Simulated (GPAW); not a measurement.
Computed results, one entry a study.

```json
{"subject": "C on a Si site in YSi2: the C K absorption edge", "lattice_ang": [[5.775, -3.3342, 0.0], [-5.775, -3.3342, 0.0], [0.0, 0.0, -8.28]], "atoms": [["Y", 0.0, 0.0057, 0.0016], ["Y", 0.6603, 0.3259, 0.0017], ["Y", 0.0002, 0.0048, 0.4988], ["Y", 0.3401, 0.6657, 0.0018], ["Y", 0.6603, 0.3258, 0.4985], ["Y", 0.3407, 0.6658, 0.4985], ["C", 0.9995, 0.667, 0.7499], ["Si", 0.668, 0.9997, 0.75], ["Si", 0.0002, 0.6658, 0.25], ["Si", 0.333, 0.3322, 0.75], ["Si", 0.6669, 0.9992, 0.2502], ["Si", 0.3334, 0.3322, 0.25], ["Si", 0.7053, 0.6652, 0.7505], ["Si", 0.2949, 0.9596, 0.7504], ["Si", 0.6661, 0.6657, 0.2502], ["Si", 0.0009, 0.3737, 0.7499], ["Si", 0.3341, 0.9997, 0.2501], ["Si", 0.0001, 0.3319, 0.2504]], "method": "X-ray absorption from dipole matrix elements to empty bands, plane-wave PAW PBE (and 2 further levels or steps)", "program": "GPAW 26.7.0", "settings_of_one_run": "absorber element C, edge K, core hole XCH, cutoff 400 eV, 3×3×2 k-mesh, smearing width 0.1 eV, charge keyword -1 e, hole distance 6.668 Å, k mesh spectrum 3×3×2, empty bands 180, core width tabulated 0.0868 eV", "cost": "7 runs, 13 min in all on 4 MPI ranks of Arm Neoverse V1, shared host (the runs of this entry)", "notes": "The mesh is coarse (0.38 Å⁻¹ between points), so small maxima may be mesh ripples.", "results": {"absorber_and_edge": "C K, atom 7 of the ground-state input (counted from 1)", "surroundings": "3 Si at 1.96 Å (trigonal planar; the defect atom itself)", "highest_intensity_below_16_ev": "1.7 eV above the zero, height 2.42", "photon_energy_of_the_zero_with_the_added_terms": "283.1 eV (raw 289.8 eV; uncertain by a few eV)"}}
```

[Logs are printed without paths, hosts, clocks, repeated set-up lines and the standing remarks that a program may print on its own settings, such as how far it seeks lower states.]

[Hosts, paths, dates, database ids (printed as entryN), source tags and the programs' standing remarks are cut or masked in the printed files.]

[Lists of maxima count a maximum above −3 eV only where it reaches 4 % of the highest in the window and stands out from its surroundings by 2 % of it (1.5 % where it reaches 55 %); shoulders and weaker maxima are passed over, and of the rest the first, up to two pre-edge ones and the few strongest are named.]
